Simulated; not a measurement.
Computed results, one entry a study.

```cif
data_alco
_symmetry_space_group_name_H-M 'Pm-3m'
_symmetry_Int_Tables_number 221
_cell_length_a 2.8518
_cell_length_b 2.8518
_cell_length_c 2.8518
_cell_angle_alpha 90.000
_cell_angle_beta 90.000
_cell_angle_gamma 90.000
_cell_volume 23.19
loop_
_atom_site_label
_atom_site_type_symbol
_atom_site_symmetry_multiplicity
_atom_site_Wyckoff_symbol
_atom_site_fract_x
_atom_site_fract_y
_atom_site_fract_z
_atom_site_occupancy
Al1 Al 1 a 0.00000 0.00000 0.00000 1
Co1 Co 1 b 0.50000 0.50000 0.50000 1
_calc_subject 'AlCo (Pm-3m): from the cell to its phonons'
_calc_method 'DFT PBE, scalar-relativistic, plane waves, norm-conserving pseudopotentials'
_calc_program 'unnamed code'
_calc_settings 'cutoff 1306.15 eV, 16×16×16 k-mesh, Methfessel-Paxton occupations, smearing width 0.15 eV'
_calc_cost '1 run, 7.7 min in all on 4 threads of Arm Neoverse N1, shared host (the runs of this entry)'
_calc_notes 'With no gap, or one that is small against the smearing, the frequencies hang on the k mesh and the smearing, most of all near Kohn anomalies. The phonon runs are without spin polarisation, although Co often carries a moment. These are harmonic frequencies at zero temperature: anharmonic shifts, linewidths and thermal expansion are left out.'
_calc_space_group_within_0p01_a 'Pm-3m'
_calc_volume_per_atom '11.6 Å³'
_calc_electronic_character 'no gap on this mesh'
_calc_highest_optical_mode_at_the_zone_centre_no_lo_to_term '327 cm⁻¹'
_calc_lowest_optical_zone_centre_mode '327 cm⁻¹'
_calc_imaginary_modes_at_gamma_the_only_wavevector_solved 'none'
```

[Logs are printed without paths, hosts, clocks, repeated set-up lines and the standing remarks that a program may print on its own settings, such as how far it seeks lower states.]

[Hosts, paths, dates, database ids (printed as entryN), source tags and the programs' standing remarks are cut or masked in the printed files.]
